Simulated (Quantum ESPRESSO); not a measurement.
# BP (F-43m): phonons against volume, part 5 of 9

Wanted: mode Grüneisen parameters of BP and a free-energy fit over volumes.

Measurements to reproduce:
- volume expansion coefficient 9.6 1e-6/K near room temperature (given in “Thermal expansion coefficients of high thermal conducting BAs and BP materials (three times its linear coefficient)”, 2019, arxiv:1906.04101)

Quantum ESPRESSO 7.5; DFT PBE, scalar-relativistic, plane waves, GBRV ultrasoft pseudopotentials.

So far. Step 4 (Ground state at this cell): On a basis chosen for the relaxed cell the pressure is -0.001 GPa, small enough for phonons. Step 5 (Born charges and dielectric tensor): The Born charges sum to zero within 0.0021 e; the rest is removed before use. Acoustic frequencies in this log differ from zero by the error of the sum rule, which ph.x does not impose.

## 6. A displaced supercell

One atom (for the harmonic constants) or a pair of atoms (for the cubic ones) is moved by a few hundredths of an ångström; the forces on all atoms give a column of force constants. The threshold is tight because the forces are small.

System of this step: BP. The cell holds 54 atoms: 27 B and 27 P. Cell: a = 9.645 Å, b = 9.645 Å, c = 9.645 Å, α = 60.0°, β = 60.0°, γ = 60.0°. It derives from BP, repeated 3×3×3.

Input file disp-00001.in:

```
 &control
    calculation='scf',
    prefix='x',
    outdir='./tmp',
    pseudo_dir='./pseudo',
    tprnfor=.true.,
    disk_io='none',
 /
 &system
    ibrav=0,
    nat=54,
    ntyp=2,
    ecutwfc=40.0,
    ecutrho=240.0,
    occupations='fixed',
    nbnd=110,
 /
 &electrons
    conv_thr=1.0d-11,
    mixing_beta=0.7,
    electron_maxstep=100,
 /
ATOMIC_SPECIES
 B      10.8100  B.upf
 P      30.9738  P.upf
CELL_PARAMETERS angstrom
     0.000000000    6.819751497    6.819751497
     6.819751497    0.000000000    6.819751497
     6.819751497    6.819751497    0.000000000
ATOMIC_POSITIONS crystal
 B      0.002073702   0.000000000   0.000000000
 B      0.333333333   0.000000000   0.000000000
 B      0.666666667   0.000000000   0.000000000
 B      0.000000000   0.333333333   0.000000000
 B      0.333333333   0.333333333   0.000000000
 B      0.666666667   0.333333333   0.000000000
 B      0.000000000   0.666666667   0.000000000
 B      0.333333333   0.666666667   0.000000000
 B      0.666666667   0.666666667   0.000000000
 B      0.000000000   0.000000000   0.333333333
 B      0.333333333   0.000000000   0.333333333
 B      0.666666667   0.000000000   0.333333333
 B      0.000000000   0.333333333   0.333333333
 B      0.333333333   0.333333333   0.333333333
 B      0.666666667   0.333333333   0.333333333
 B      0.000000000   0.666666667   0.333333333
 B      0.333333333   0.666666667   0.333333333
 B      0.666666667   0.666666667   0.333333333
 B      0.000000000   0.000000000   0.666666667
 B      0.333333333   0.000000000   0.666666667
 B      0.666666667   0.000000000   0.666666667
 B      0.000000000   0.333333333   0.666666667
 B      0.333333333   0.333333333   0.666666667
 B      0.666666667   0.333333333   0.666666667
 B      0.000000000   0.666666667   0.666666667
 B      0.333333333   0.666666667   0.666666667
 B      0.666666667   0.666666667   0.666666667
 P      0.083333333   0.083333333   0.083333333
 P      0.416666667   0.083333333   0.083333333
 P      0.750000000   0.083333333   0.083333333
 P      0.083333333   0.416666667   0.083333333
 P      0.416666667   0.416666667   0.083333333
 P      0.750000000   0.416666667   0.083333333
 P      0.083333333   0.750000000   0.083333333
 P      0.416666667   0.750000000   0.083333333
 P      0.750000000   0.750000000   0.083333333
 P      0.083333333   0.083333333   0.416666667
 P      0.416666667   0.083333333   0.416666667
 P      0.750000000   0.083333333   0.416666667
 P      0.083333333   0.416666667   0.416666667
 P      0.416666667   0.416666667   0.416666667
 P      0.750000000   0.416666667   0.416666667
 P      0.083333333   0.750000000   0.416666667
 P      0.416666667   0.750000000   0.416666667
 P      0.750000000   0.750000000   0.416666667
 P      0.083333333   0.083333333   0.750000000
 P      0.416666667   0.083333333   0.750000000
 P      0.750000000   0.083333333   0.750000000
 P      0.083333333   0.416666667   0.750000000
 P      0.416666667   0.416666667   0.750000000
 P      0.750000000   0.416666667   0.750000000
 P      0.083333333   0.750000000   0.750000000
 P      0.416666667   0.750000000   0.750000000
 P      0.750000000   0.750000000   0.750000000
K_POINTS automatic
 3 3 3 0 0 0
```

Started as:

```sh
> OMP_NUM_THREADS=1 mpirun -n 4 pw.x -nk 4 -in disp-00001.in > disp-00001.out
```

The program printed:

```text
[banner, memory and clock lines left out]
Program PWSCF v.7.5

     Message from routine setup:
     using ibrav=0 with symmetry is DISCOURAGED, use correct ibrav instead

     G-vector sticks info

     bravais-lattice index     =            0
     lattice parameter (alat)  =      18.2256  a.u.
     unit-cell volume          =    4280.8720 (a.u.)^3
     number of atoms/cell      =           54
     number of atomic types    =            2
     number of electrons       =       216.00
     number of Kohn-Sham states=          110
     kinetic-energy cutoff     =      40.0000  Ry
     charge density cutoff     =     240.0000  Ry
     scf convergence threshold =      1.0E-11
     mixing beta               =       0.7000
     number of iterations used =            8  plain     mixing
     Exchange-correlation=  SLA  PW   PBX  PBC
                           (   1   4   3   4   0   0   0)

     celldm(1)=  18.225624  celldm(2)=   0.000000  celldm(3)=   0.000000
     celldm(4)=   0.000000  celldm(5)=   0.000000  celldm(6)=   0.000000

     crystal axes: (cart. coord. in units of alat)
               a(1) = (   0.000000   0.707107   0.707107 )
               a(2) = (   0.707107   0.000000   0.707107 )
               a(3) = (   0.707107   0.707107   0.000000 )

     reciprocal axes: (cart. coord. in units 2 pi/alat)
               b(1) = ( -0.707107  0.707107  0.707107 )
               b(2) = (  0.707107 -0.707107  0.707107 )
               b(3) = (  0.707107  0.707107 -0.707107 )

     PseudoPot. # 1 for B  read from file:
     ./pseudo/B.upf
     Pseudo is Ultrasoft + core correction, Zval =  3.0
     Using radial grid of  781 points,  4 beta functions with:
                l(1) =   0
                l(2) =   0
                l(3) =   1
                l(4) =   1
     Q(r) pseudized with  8 coefficients,  rinner =    1.100   1.100   1.100

     PseudoPot. # 2 for P  read from file:
     ./pseudo/P.upf
     Pseudo is Ultrasoft + core correction, Zval =  5.0
     Using radial grid of  903 points,  6 beta functions with:
                l(1) =   0
                l(2) =   0
                l(3) =   1
                l(4) =   1
                l(5) =   2
                l(6) =   2
     Q(r) pseudized with  8 coefficients,  rinner =    1.300   1.300   1.300
                                                       1.300   1.300

     atomic species   valence    mass     pseudopotential
     B                 3.00    10.81000     B ( 1.00)
     P                 5.00    30.97380     P ( 1.00)

      2 Sym. Ops. (no inversion) found

   Cartesian axes

     site n.     atom                  positions (alat units)
         1        B      tau(   1) = (   0.0000000   0.0014663   0.0014663  )
         2        B      tau(   2) = (   0.0000000   0.2357023   0.2357023  )
         3        B      tau(   3) = (   0.0000000   0.4714045   0.4714045  )
         4        B      tau(   4) = (   0.2357023   0.0000000   0.2357023  )
         5        B      tau(   5) = (   0.2357023   0.2357023   0.4714045  )
         6        B      tau(   6) = (   0.2357023   0.4714045   0.7071068  )
         7        B      tau(   7) = (   0.4714045   0.0000000   0.4714045  )
         8        B      tau(   8) = (   0.4714045   0.2357023   0.7071068  )
         9        B      tau(   9) = (   0.4714045   0.4714045   0.9428090  )
        10        B      tau(  10) = (   0.2357023   0.2357023   0.0000000  )
        11        B      tau(  11) = (   0.2357023   0.4714045   0.2357023  )
        12        B      tau(  12) = (   0.2357023   0.7071068   0.4714045  )
        13        B      tau(  13) = (   0.4714045   0.2357023   0.2357023  )
        14        B      tau(  14) = (   0.4714045   0.4714045   0.4714045  )
        15        B      tau(  15) = (   0.4714045   0.7071068   0.7071068  )
        16        B      tau(  16) = (   0.7071068   0.2357023   0.4714045  )
[...]
20        B      tau(  20) = (   0.4714045   0.7071068   0.2357023  )
        21        B      tau(  21) = (   0.4714045   0.9428090   0.4714045  )
        22        B      tau(  22) = (   0.7071068   0.4714045   0.2357023  )
        23        B      tau(  23) = (   0.7071068   0.7071068   0.4714045  )
        24        B      tau(  24) = (   0.7071068   0.9428090   0.7071068  )
        25        B      tau(  25) = (   0.9428090   0.4714045   0.4714045  )
        26        B      tau(  26) = (   0.9428090   0.7071068   0.7071068  )
        27        B      tau(  27) = (   0.9428090   0.9428090   0.9428090  )
        28        P      tau(  28) = (   0.1178511   0.1178511   0.1178511  )
        29        P      tau(  29) = (   0.1178511   0.3535534   0.3535534  )
        30        P      tau(  30) = (   0.1178511   0.5892557   0.5892557  )
        31        P      tau(  31) = (   0.3535534   0.1178511   0.3535534  )
        32        P      tau(  32) = (   0.3535534   0.3535534   0.5892557  )
        33        P      tau(  33) = (   0.3535534   0.5892557   0.8249579  )
        34        P      tau(  34) = (   0.5892557   0.1178511   0.5892557  )
        35        P      tau(  35) = (   0.5892557   0.3535534   0.8249579  )
        36        P      tau(  36) = (   0.5892557   0.5892557   1.0606602  )
        37        P      tau(  37) = (   0.3535534   0.3535534   0.1178511  )
        38        P      tau(  38) = (   0.3535534   0.5892557   0.3535534  )
        39        P      tau(  39) = (   0.3535534   0.8249579   0.5892557  )
        40        P      tau(  40) = (   0.5892557   0.3535534   0.3535534  )
        41        P      tau(  41) = (   0.5892557   0.5892557   0.5892557  )
        42        P      tau(  42) = (   0.5892557   0.8249579   0.8249579  )
        43        P      tau(  43) = (   0.8249579   0.3535534   0.5892557  )
[...]
47        P      tau(  47) = (   0.5892557   0.8249579   0.3535534  )
        48        P      tau(  48) = (   0.5892557   1.0606602   0.5892557  )
        49        P      tau(  49) = (   0.8249579   0.5892557   0.3535534  )
        50        P      tau(  50) = (   0.8249579   0.8249579   0.5892557  )
        51        P      tau(  51) = (   0.8249579   1.0606602   0.8249579  )
        52        P      tau(  52) = (   1.0606602   0.5892557   0.5892557  )
        53        P      tau(  53) = (   1.0606602   0.8249579   0.8249579  )
        54        P      tau(  54) = (   1.0606602   1.0606602   1.0606602  )

     number of k points=    10
                       cart. coord. in units 2pi/alat
        k(    1) = (   0.0000000   0.0000000   0.0000000), wk =   0.0740741
[...]
iteration #  9     ecut=    40.00 Ry     beta= 0.70
     Davidson diagonalization with overlap
     ethr =  1.49E-08,  avg # of iterations =  3.8

     total energy              =    -593.28267894 Ry
     estimated scf accuracy    <       0.00000066 Ry

     iteration # 10     ecut=    40.00 Ry     beta= 0.70
     Davidson diagonalization with overlap
     ethr =  3.06E-10,  avg # of iterations =  7.1

     total energy              =    -593.28267928 Ry
     estimated scf accuracy    <       0.00000307 Ry

     iteration # 11     ecut=    40.00 Ry     beta= 0.70
     Davidson diagonalization with overlap
     ethr =  3.06E-10,  avg # of iterations =  3.2

     total energy              =    -593.28267950 Ry
     estimated scf accuracy    <       0.00000028 Ry

     iteration # 12     ecut=    40.00 Ry     beta= 0.70
     Davidson diagonalization with overlap
     ethr =  1.30E-10,  avg # of iterations =  4.0

     total energy              =    -593.28267952 Ry
     estimated scf accuracy    <       0.00000005 Ry

     iteration # 13     ecut=    40.00 Ry     beta= 0.70
     Davidson diagonalization with overlap
     ethr =  2.30E-11,  avg # of iterations =  3.9

     total energy              =    -593.28267953 Ry
     estimated scf accuracy    <          7.0E-10 Ry

     iteration # 14     ecut=    40.00 Ry     beta= 0.70
     Davidson diagonalization with overlap
     ethr =  3.23E-13,  avg # of iterations = 16.1

     total energy              =    -593.28267954 Ry
     estimated scf accuracy    <          6.2E-10 Ry

     iteration # 15     ecut=    40.00 Ry     beta= 0.70
     Davidson diagonalization with overlap
     ethr =  2.87E-13,  avg # of iterations =  1.3

     total energy              =    -593.28267954 Ry
     estimated scf accuracy    <          2.4E-10 Ry

     iteration # 16     ecut=    40.00 Ry     beta= 0.70
     Davidson diagonalization with overlap
     ethr =  1.10E-13,  avg # of iterations =  1.5

     total energy              =    -593.28267954 Ry
     estimated scf accuracy    <          1.1E-10 Ry

     iteration # 17     ecut=    40.00 Ry     beta= 0.70
     Davidson diagonalization with overlap
     ethr =  1.00E-13,  avg # of iterations =  2.3

     End of self-consistent calculation

          k = 0.0000 0.0000 0.0000 ( 18197 PWs)   bands (ev):

    -6.2631  -4.3658  -4.3596  -4.3589  -4.3589  -4.3589  -4.3589  -4.3582
    -4.3523  -3.6922  -3.6870  -3.6869  -3.6869  -3.6869  -3.6818  -1.8839
    -1.8728  -1.8724  -1.8718  -1.8717  -1.8714  -1.8714  -1.8711  -1.8710
    -1.8705  -1.8700  -1.8592   1.3295   1.3371   1.3375   1.3378   1.3385
     1.3392   1.3392   1.3399   1.3406   1.3409   1.3412   1.3487   2.4338
     2.4371   2.4401   2.4401   2.4401   2.4401   2.4431   2.4462   2.8445
     2.8455   2.8493   2.8502   2.8506   2.8510   2.8510   2.8514   2.8519
     2.8527   2.8566   2.8575   3.5492   3.5537   3.5548   3.5548   3.5559
     3.5604   5.6600   5.6680   5.6688   5.6692   5.6695   5.6695   5.6695
     5.6695   5.6698   5.6703   5.6710   5.6785   6.0919   6.0967   6.1004
     6.1005   6.1006   6.1011   6.1011   6.1016   6.1017   6.1018   6.1056
     6.1106   7.6577   7.6748   7.6770   7.6774   7.6781   7.6782   7.6785
     7.6785   7.6785   7.6786   7.6789   7.6790   7.6797   7.6800   7.6825
     7.6997   9.1330   9.1387   9.1445  10.5334  10.5404

          k = 0.2357 0.2357-0.2357 ( 18306 PWs)   bands (ev):

    -6.0419  -5.3895  -4.5488  -4.5462  -4.5438  -4.3210  -4.3185  -4.3160
    -3.7785  -3.7759  -3.7733  -3.2134  -2.8690  -2.8662  -2.8636  -2.7211
    -2.7183  -2.7155  -1.8636  -1.8587  -1.8583  -1.8583  -1.8579  -1.8534
[...]
8.1665   8.1741   8.7847   8.7932  10.9014  10.9079

          k = 0.4714 0.0000-0.0000 ( 18278 PWs)   bands (ev):

[...]
8.2249   8.2274   8.2285   8.2299  10.4166  11.0797

          k =-0.0000-0.4714 0.4714 ( 18258 PWs)   bands (ev):

[...]
7.6038   7.9177   7.9179   8.8016  10.7570  11.7307

          k =-0.2357 0.2357 0.2357 ( 18306 PWs)   bands (ev):

[...]
8.1667   8.1711   8.7844   8.7892  10.9024  10.9056

          k = 0.2357 0.2357 0.2357 ( 18306 PWs)   bands (ev):

[...]
8.1694   8.1739   8.7885   8.7935  10.9049  10.9059

          k = 0.0000 0.4714-0.0000 ( 18278 PWs)   bands (ev):

[...]
8.2213   8.2271   8.2277   8.2348  10.4166  11.0798

          k = 0.0000-0.4714-0.4714 ( 18258 PWs)   bands (ev):

[...]
7.6038   7.9135   7.9222   8.8015  10.7572  11.7282

          k =-0.4714 0.0000-0.4714 ( 18258 PWs)   bands (ev):

[...]
7.6065   7.9139   7.9189   8.8052  10.7586  11.7278

          k = 0.4714 0.0000-0.4714 ( 18258 PWs)   bands (ev):

[...]
1.6858   1.6917   2.1204   2.1235   2.7633   2.7668   2.7692   2.7695
     3.3418   3.3468   3.3487   3.9723   3.9755   3.9769   3.9787   4.2561
     4.2597   4.2730   4.3720   4.3748   4.4972   4.6170   4.6177   4.8160
     4.8193   5.0219   5.0247   5.0261   5.0292   5.1353   5.1379   5.1680
     5.1693   5.1703   5.1710   5.1787   5.2793   5.2803   5.2820   5.2840
     5.8406   5.8418   5.8874   5.8923   6.0955   6.1001   6.2666   6.2690
     6.3767   6.3786   6.3797   6.3865   6.5353   6.8840   6.8884   6.8896
     6.8919   7.1040   7.1093   7.2254   7.4706   7.4773   7.5541   7.5608
     7.6013   7.9166   7.9219   8.7979  10.7557  11.7270

     highest occupied, lowest unoccupied level (ev):     9.1445   10.4166

!    total energy              =    -593.28267954 Ry
     estimated scf accuracy    <          1.1E-12 Ry

     The total energy is the sum of the following terms:
     one-electron contribution =     180.46085031 Ry
     hartree contribution      =      34.36693708 Ry
     xc contribution           =    -242.62321675 Ry
     ewald contribution        =    -565.48725018 Ry

     convergence has been achieved in  17 iterations

     Forces acting on atoms (cartesian axes, Ry/au):

     atom    1 type  1   force =    -0.00040242   -0.01051715   -0.01051715
     atom    2 type  1   force =     0.00027770    0.00037717    0.00037717
     atom    3 type  1   force =    -0.00027455    0.00036112    0.00036112
     atom    4 type  1   force =     0.00005997   -0.00024066    0.00003558
     atom    5 type  1   force =    -0.00000014    0.00002741    0.00002724
     atom    6 type  1   force =    -0.00005872    0.00003163   -0.00023835
     atom    7 type  1   force =     0.00033346   -0.00051779    0.00030973
     atom    8 type  1   force =    -0.00033761    0.00030979   -0.00051380
     atom    9 type  1   force =    -0.00000020    0.00002731    0.00002731
     atom   10 type  1   force =     0.00005997    0.00003558   -0.00024066
     atom   11 type  1   force =    -0.00000014    0.00002724    0.00002741
     atom   12 type  1   force =    -0.00005872   -0.00023835    0.00003163
     atom   13 type  1   force =     0.00002932   -0.00000185   -0.00000185
     atom   14 type  1   force =    -0.00002894   -0.00000176   -0.00000176
     atom   15 type  1   force =     0.00000020    0.00002830    0.00002830
     atom   16 type  1   force =    -0.00000076   -0.00002594   -0.00002561
[...]
atom   47 type  2   force =     0.00000570   -0.00008005   -0.00006015
     atom   48 type  2   force =    -0.00000433   -0.00006084   -0.00008036
     atom   49 type  2   force =    -0.00006125   -0.00001335    0.00002359
     atom   50 type  2   force =     0.00000013   -0.00001622   -0.00001676
     atom   51 type  2   force =     0.00006174    0.00002440   -0.00001396
     atom   52 type  2   force =    -0.00008530   -0.00001890   -0.00001890
     atom   53 type  2   force =     0.00008374   -0.00001850   -0.00001850
     atom   54 type  2   force =     0.00000018   -0.00002175   -0.00002175

     Total force =     0.017361     Total SCF correction =     0.000002
     Message from routine punch:
     Nothing written, as per user request (disk_io='none')
```

The job ended after 13 min (4 MPI ranks of Arm Neoverse V1, shared host; 52 min of CPU time).

This step gave:

```yaml
gap_on_the_k_mesh: 1.272 eV
```

Force (size) by element, in eV/Å:

| element | atoms | mean | spread (r.m.s.) | least | largest |
| --- | --- | --- | --- | --- | --- |
| B | 27 | 0.019 | 0.072 | 0.001 | 0.383 |
| P | 27 | 0.017 | 0.040 | 0.000 | 0.158 |

The atoms with the largest values:

| atom | x, y, z (Å) | force (eV/Å) |
| --- | --- | --- |
| B1 | 0.00, 0.01, 0.01 | -0.010, -0.270, -0.270 |
| P28 | 1.14, 1.14, 1.14 | 0.067, 0.101, 0.101 |
| P30 | 1.14, 5.68, 5.68 | -0.058, 0.094, 0.094 |
| P34 | 5.68, 1.14, 5.68 | 0.001, 0.035, 0.036 |
| P46 | 5.68, 5.68, 1.14 | 0.001, 0.036, 0.035 |
| B7 | 4.55, 0.00, 4.55 | 0.009, -0.013, 0.008 |
| B19 | 4.55, 4.55, 0.00 | 0.009, 0.008, -0.013 |
| B20 | 4.55, 6.82, 2.27 | -0.009, -0.013, 0.008 |

At this level the gap is 1.27 eV on the k-mesh of the self-consistent run, which can miss the band edges.

## 7. A displaced supercell

One atom (for the harmonic constants) or a pair of atoms (for the cubic ones) is moved by a few hundredths of an ångström; the forces on all atoms give a column of force constants. The threshold is tight because the forces are small.

disp-00002.in, as its differences from disp-00001.in of step 6:

```diff
@@ -30,3 +30,3 @@
 ATOMIC_POSITIONS crystal
- B      0.002073702   0.000000000   0.000000000
+ B      0.000000000   0.000000000   0.000000000
  B      0.333333333   0.000000000   0.000000000
@@ -57,3 +57,3 @@
  B      0.666666667   0.666666667   0.666666667
- P      0.083333333   0.083333333   0.083333333
+ P      0.085407036   0.083333333   0.083333333
  P      0.416666667   0.083333333   0.083333333
```

Started as:

```sh
> OMP_NUM_THREADS=1 mpirun -n 4 pw.x -nk 4 -in disp-00002.in > disp-00002.out
```

The program printed:

```text
[banner, memory and clock lines left out]
Program PWSCF v.7.5

     Message from routine setup:
     using ibrav=0 with symmetry is DISCOURAGED, use correct ibrav instead

     G-vector sticks info

     bravais-lattice index     =            0
     lattice parameter (alat)  =      18.2256  a.u.
     unit-cell volume          =    4280.8720 (a.u.)^3
     number of atoms/cell      =           54
     number of atomic types    =            2
     number of electrons       =       216.00
[...]
atom    1 type  1   force =     0.00225560    0.00365010    0.00365010
     atom    2 type  1   force =    -0.00259092    0.00392584    0.00392584
     atom    3 type  1   force =    -0.00000058    0.00006735    0.00006735
[...]
atom   53 type  2   force =    -0.00000054    0.00002067    0.00002067
     atom   54 type  2   force =    -0.00007353    0.00000649    0.00000649

     Total force =     0.019497     Total SCF correction =     0.000002
     Message from routine punch:
     Nothing written, as per user request (disk_io='none')
[key lines of the parts left out:]
!    total energy              =    -593.28263599 Ry
convergence has been achieved in  21 iterations
```

The job ended after 14 min (4 MPI ranks).

(Part 5 of 9 ends here.)

[Logs are printed without paths, hosts, clocks, repeated set-up lines and the standing remarks that a program may print on its own settings, such as how far it seeks lower states.]

[Hosts, paths, dates, database ids (printed as entryN), source tags and the programs' standing remarks are cut or masked in the printed files.]

[A step with changed settings may run another functional than the one named; its input shows which.]

[Of the runs on displaced cells, only some may be shown.]
